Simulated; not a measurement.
# V_C-Si_C in C (Fd-3m): charge-transition levels and formation energies

Charge states of V_C-Si_C in C (Fd-3m), set against the band edges. Model: a cell of 128 host atoms with 1 site emptied and Si put on another atom's site.

Method: place-levels on PBEsol runs: charge-transition levels and formation energies with image-charge correction and potential alignment at the atomic sites; PAW set soft_1.

The experiments to compare with:

“Fermi level pinning by defects can explain the large reported carbon 1s binding energy variations in diamond” (2019, arxiv:1902.02958) quotes from earlier work for C, diamond (bulk crystal): band gap (band gap, experimental literature value) 5.5 eV [literature value quoted in passing in the introduction; temperature not stated].

Most raw output is cut from this account.

## 1. The structure

The cell holds 127 atoms: 126 C and 1 Si. Its edges and angles: a = 10.052 Å, b = 10.052 Å, c = 10.052 Å, α = 60.0°, β = 60.0°, γ = 60.0°. It derives from C (space group Fd-3m). Nearest the centre at fractional (0.406, 0.531, 0.531): Si54 at 0.77 Å, C53 at 1.94 Å, C85 at 1.94 Å, C84 at 1.94 Å, C55 at 1.94 Å, C78 at 1.94 Å, C61 at 1.94 Å, C56 at 2.63 Å.

Screening for the image-charge correction: ε∞ = 5.87, ε0 = 5.87, from a response run on this crystal (DFPT, PBEsol) at that run's own cell.

The cell's shortest repeat is 10.1 Å.

## 2. What was run first

A transition level is the Fermi level at which two charge states cost the same, so each charge needs its own total energy, at its own relaxed structure.

Random displacements of about 0.05 Å break the site symmetry at the start, so that the relaxation can reach a distorted minimum if there is one. Forces are taken at one point at (¼, ¼, ¼). The cell holds 2 electrons more than the neutral one, with a uniform background that keeps it neutral on the whole.

The sampling was tested on the host first: at the k-points planned (1x1x1 shifted 0.25 0.25 0.25) its energy lies 0.034 eV an atom from the dense-mesh value, so the final energies take a denser sampling.

One state's input; the others differ in charge, spin, start and seed, and in occupations where the table says so.

Contents of qm2.relax/input.yaml:

```yaml
crystal:
  lattice:
    - [0.0, 1.77688093, 1.77688093]
    - [1.77688093, 0.0, 1.77688093]
    - [1.77688093, 1.77688093, 0.0]
  atoms:
    - { symbol: C, position: [0.0, 0.0, 0.0] }
    - { symbol: C, position: [0.25, 0.25, 0.25] }
  supercell: [4, 4, 4]
  defects: [{ vacancy: 84 }, { substitution: { at: 53, symbol: Si } }]
total_charge: -2
basis:
  ecutwfc: 420
  xc_grid: 2
hamiltonian:
  xc: pbesol
  pseudopotentials: { kind: paw, paw: { folder: soft_1 }, xc_functional: pbe }
kpoints:
  mp_grid: { grid: [1, 1, 1], shift: [0.25, 0.25, 0.25] }
scf:
  occupations: { method: fixed }
  max_iter: 80
output:
  forces: true
  charged_corrections:
    epsilon: 5.87
    static_epsilon: 5.87
    defect_position: [0.40625, 0.53125, 0.53125]
relax:
  f_tol: 0.02
  max_steps: 80
  random_displacement: { amplitude: 0.05, seed: 2387 }
checkpoint:
  write: "../qm2.relax.run"
  compress: false
  write_wavefunctions: true
  write_every: 100000
```

Started as:

```bash
$ dft run input.yaml --threads 4 --pin off --max-ram 15073MiB --backend cpu --events-out ev --progress --plain --runs-dir out
```

The relaxed structure is kept and the sampling changed to a 2×2×2 shifted mesh.

The run of this state that the levels use, under PBEsol:

Contents of qm2.point/input.yaml:

```yaml
crystal:
  checkpoint: "../qm2.relax.run"
  host: checkpoint
total_charge: -2
basis:
  ecutwfc: 420
  xc_grid: 2
hamiltonian:
  xc: pbesol
  pseudopotentials: { kind: paw, paw: { folder: soft_1 }, xc_functional: pbe }
kpoints:
  mp_grid: { grid: [2, 2, 2], shift: [0.5, 0.5, 0.5] }
scf:
  occupations: { method: fermi_dirac, width: 0.01 }
  max_iter: 80
output:
  forces: true
  eigenvalues: true
  charged_corrections:
    epsilon: 5.87
    static_epsilon: 5.87
    defect_position: [0.40625, 0.53125, 0.53125]
  eigenstates: { localisation: true }
  populations: true
checkpoint:
  read: "../qm2.relax.run"
  write: "../qm2.point.run"
  compress: false
  write_wavefunctions: false
  write_every: 100000
```

Relaxations under PBEsol at one point at (¼, ¼, ¼); times on 4 threads of Arm Neoverse V2, shared host:

| charge | moment (μB) | occupations | outcome | steps | largest displacement against the far atoms (Å) | time |
| --- | --- | --- | --- | --- | --- | --- |
| −2 | 0 | fixed | converged | 8 | 0.77 | 1.8 min |
| −2 | 2 | fixed | converged | 9 | 0.77 | 5.8 min |
| −1 | 1 | fixed | converged | 9 | 0.77 | 5.3 min |
| 0 | 0 | fixed | converged | 10 | 0.77 | 2.8 min |
| 0 | 2 | fixed | converged | 10 | 0.77 | 5.3 min |
| +1 | 1 | fixed | converged | 8 | 0.77 | 5.1 min |

Single points under PBEsol at a 2×2×2 shifted mesh; times on 4 threads of Arm Neoverse V2, shared host:

| charge | moment (μB) | occupations | outcome | time |
| --- | --- | --- | --- | --- |
| −2 | 0 | fermi-dirac | converged | 1.9 min |
| −2 | 2 | fermi-dirac | converged | 4.7 min |
| −1 | 1 | fermi-dirac | converged | 5 min |
| 0 | 0 | fermi-dirac | converged | 92 s |
| 0 | 2 | fermi-dirac | converged | 4.6 min |
| +1 | 1 | fermi-dirac | converged | 4.7 min |

Distances (Å) from the ideal centre to the nearest atoms after relaxation with PBEsol:

```
charge  moment (μB)       1.      2.      3.      4.      5.      6.
    −2            0  Si 0.01  C 1.95  C 1.95  C 1.95  C 1.96  C 1.96
    −2            2  Si 0.01  C 1.95  C 1.95  C 1.97  C 1.98  C 1.98
    −1            1  Si 0.00  C 1.95  C 1.96  C 1.97  C 1.98  C 1.98
     0            0  Si 0.01  C 1.95  C 1.95  C 1.99  C 1.99  C 2.00
     0            2  Si 0.01  C 1.98  C 1.98  C 1.98  C 1.98  C 1.99
    +1            1  Si 0.00  C 1.98  C 1.98  C 2.00  C 2.00  C 2.00
```

## 3. Levels against the band edges, PBEsol

A charged cell interacts with its images and the background, and its potential has another zero than the host's. place-levels removes the first by a point-charge model, screened by the static dielectric constant since the ions have relaxed around the charge, and the second by comparing potentials at atoms far from the defect.

The host is a run of the defect-free crystal in the same cutoffs, grids and k-points, so that basis and sampling errors cancel in part in the differences. The host is run in a cell of 2 atoms on a matching mesh. Its band edges are searched through the zone by a band path, so the gap is smaller than, or equal to, that on the mesh. Chemical potentials are energies per atom of C (diamond) and Si (diamond), run with the same functional and cutoff. Carbon is taken as diamond, which semilocal functionals can put about 0.1 eV an atom over graphite.

Contents of levels.point.yaml:

```yaml
host:
  run: host.point.run
states: [qm2.point.run, qm2_M2.point.run, qm1_M1.point.run, q0.point.run, q0_M2.point.run, qp1_M1.point.run]
geometry_from:
  qm2.point.run: qm2.relax.run
  qm2_M2.point.run: qm2_M2.relax.run
  qm1_M1.point.run: qm1_M1.relax.run
  q0.point.run: q0.relax.run
  q0_M2.point.run: q0_M2.relax.run
  qp1_M1.point.run: qp1_M1.relax.run
  host.point.run: host.relax.run
chemical_potentials:
  C:
    energy: -246.668769
    dataset: "<sha256 of the dataset>"
  Si:
    energy: -621.49341
    dataset: <sha256 of the dataset>
epsilon: 5.87
static_epsilon: 5.87
vertical:
  - { from: qm2.point.run, to: qm2.point_neutral.run }
  - { from: qm2_M2.point.run, to: qm2_M2.point_neutral.run }
  - { from: qm1_M1.point.run, to: qm1_M1.point_neutral.run }
  - { from: qp1_M1.point.run, to: qp1_M1.point_neutral.run }
```

Started as:

```bash
$ dft place-levels levels.point.yaml -- --threads 4 --pin off --max-ram 15073MiB
```

Wall time 0.87 s (4 threads of Arm Neoverse V2, shared host).

Levels between the charges placed, in eV above the valence top:

|  | gap (eV) | (+1/0) | (0/−1) | (−1/−2) |
| --- | --- | --- | --- | --- |
| PBEsol | 4.02 | 0.05 | 0.97 | 2.08 |

Corrections by state:

```
charge  moment (μB)  image terms and alignment (eV)  band filling (eV)  ε used  over the lowest of its charge, as the program ranks them, band filling apart (eV)
    +1          1.0                           0.239                  -    5.87                                                                              0.000
     0          0.0                           0.000                  -       -                                                                              0.000
    −1          1.0                           0.410                  -    5.87                                                                              0.000
    −2          0.0                           1.516                  -    5.87                                                                              0.000
     0          2.0                           0.000                  -       -                                                                              0.000
    −2          2.0                           1.306                  -    5.87                                                                              3.130
```

The charged structures listed were also run neutral, and place-levels reads from each pair, by the potential or the spins, how wide the charge is by which they differ; that can be the carrier of either run.

```
charge  rms radius (Å)  spread where it is widest against the cell (Å)  wide from (Å)  reading
    +1             2.9                                            1.72           1.42     wide
    −1             2.8                                            1.65           1.42     wide
    −2             2.6                                            1.52           1.42     wide
```

The neutral runs of these pairs need not share the spin of the lowest neutral state, and very wide values only mean spread over the cell.

From the program's caveats on the states, each cut to its opening words:

- charge +1 (1 μB): it parts from the run at its places by a charge that spreads by about 1.7 Å along one vector (1.4 Å or more is wide), by its potential at epsilon 5.87, taken [...]
- charge −1 (1 μB): how wide its charge is, is not read beside other atoms or cores, and a band state would take no correction
- charge −1 (1 μB): its moments are held at its close (magnetization.spin_locking), by a field of 0.011 eV a Bohr magneton, and its energy and levels are of the state that this [...]
- charge −2: it parts from the run at its places by a charge that spreads by about 1.5 Å along one vector (1.4 Å or more is wide), by its potential at epsilon 5.87, taken [...]
- charge 0 (2 μB): its moments are held at its close (magnetization.spin_locking), by a field of 0.075 eV a Bohr magneton, and its energy and levels are of the state that this [...]
- charge −2 (2 μB): it parts from the run at its places by a charge that spreads by about 2.3 Å along one vector (1.4 Å or more is wide), by its potential at epsilon 5.87, taken [...]
- charge −2 (2 μB): its moments are held at its close (magnetization.spin_locking), by a field of 1.756 eV a Bohr magneton, and its energy and levels are of the state that this [...]

Chemical potentials of the elements' reference phases, run alike. Formation energies (elemental references), with the Fermi level at the valence top and at the conduction bottom (gap 4.02 eV):

| charge | at valence top (eV) | at conduction bottom (eV) | correction included (eV) |
| --- | --- | --- | --- |
| +1 | 5.62 | 9.64 | 0.24 |
| 0 | 5.66 | 5.66 | 0.00 |
| −1 | 6.63 | 2.61 | 0.41 |
| −2 | 8.72 | 0.68 | 1.52 |

```csv
Fermi level (eV),lowest formation energy (eV)
0.00,5.62
0.37,5.66
0.73,5.66
1.10,5.54
1.46,5.17
1.83,4.81
2.19,4.33
2.56,3.60
2.92,2.87
3.29,2.14
3.65,1.41
4.02,0.68
```

## 4. Effect of the sampling

The relaxations' own energies give the levels at their sampling, for comparison.

Contents of levels.relax_mesh.yaml:

```yaml
host:
  run: host.relax.run
states: [qm2.relax.run, qm2_M2.relax.run, qm1_M1.relax.run, q0.relax.run, q0_M2.relax.run, qp1_M1.relax.run]
chemical_potentials:
  C:
    energy: -246.668769
    dataset: "<sha256 of the dataset>"
  Si:
    energy: -621.49341
    dataset: <sha256 of the dataset>
```

Started as:

```bash
$ dft place-levels levels.relax_mesh.yaml -- --threads 4 --pin off --max-ram 15073MiB
```

It took 0.27 s on 4 threads.

Levels between neighbouring charges, in eV above the valence top:

|  | gap (eV) | (+1/0) | (0/−1) | (−1/−2) |
| --- | --- | --- | --- | --- |
| one point at (¼, ¼, ¼) | 4.01 | 0.25 | 1.15 | 2.25 |
| a 2×2×2 shifted mesh | 4.02 | 0.05 | 0.97 | 2.08 |

Going from one point at (¼, ¼, ¼) to a 2×2×2 shifted mesh moves the levels that carry no band-filling term by up to 0.20 eV and formation energies against the elements by up to 0.68 eV.

## 5. Outcome

```yaml
gap_of_the_host: 4.02 eV (PBEsol)
level_plus_1_over_0: 0.05 eV above the valence top
level_0_minus_1: 0.97 eV above the valence top
level_minus_1_minus_2: 2.08 eV above the valence top
lowest_of_the_charges_placed_just_above_the_valence_top_0p02_ev: +1
lowest_of_the_charges_placed_just_below_the_conduction_bottom_0p02_ev: −2
lowest_formation_energy_at_mid_gap_of_the_charges_run_elemental_references: 4.62 eV
standing_of_these_levels: doubtful, see below
```

**Reading.** Of the charges placed (−2, −1, 0 and +1), the lowest changes at 0.05 eV (+1/0), 0.97 eV (0/−1) and 2.08 eV (−1/−2) above the valence top, in a gap of 4.02 eV. A neutral run at a charged structure lies 0.02 eV below the neutral state placed. Unless it holds a band carrier, charge 0 isn't at its lowest here, and with that energy the steps would read (+1/0) 0.03 eV and (0/−1) 0.99 eV, which can change which charges are lowest. (+1/0) lies nearer to a band edge than the share of the finite-size correction in it (0.24 eV), and that correction holds for a localised charge alone. (+1/0) lies 0.05 eV from a band edge, less than the doubt on such levels. Charges above +1 and below −2 were not placed, so these runs say nothing of levels that involve them. States placed: +1 at 1 μB; 0 at 0 μB and 2 μB; −1 at 1 μB; −2 at 0 μB and 2 μB. Other spin states or structures, where not listed, weren't placed. Corrections reach 1.5 eV, so the cell is small for these charges and their levels are rough. Si is taken at its element; compounds, which aren't counted here, bound the chemical potentials and would shift these formation energies. Going from one point at (¼, ¼, ¼) to a 2×2×2 shifted mesh moves the levels that carry no band-filling term by up to 0.20 eV and formation energies against the elements by up to 0.68 eV. Keep in mind: PBEsol makes the gap too small and tends to spread out bound carriers; force components of up to 0.61 eV/Å remain in a run at the final settings.

Calculation against experiment:

```
                             quantity  measured           PBEsol
band gap (least gap of the host) (eV)       5.5  4.02 (-1.48 eV)
```

Measured values from arxiv:1902.02958 (2019).

How well it matches: The band gap is off by -1.48 eV: a clear miss. Local and semilocal functionals usually give gaps below the measured ones. Zero-point and thermal motion shift the measured gap.

[Logs are printed without paths, hosts, clocks, repeated set-up lines and the standing remarks that a program may print on its own settings, such as how far it seeks lower states.]

[Hosts, paths, dates, database ids (printed as entryN), source tags and the programs' standing remarks are cut or masked in the printed files.]

[Where a table of states has a column of steps, it counts the stored structures, which are thinned; the runs took as many ionic steps or more.]

[A defect's name tells the site on which it was built; relaxed atoms can leave that site.]

[For some hosts the program warned that the k-mesh of the response run may be too coarse for force constants and the static dielectric constant; such warnings are not shown here.]
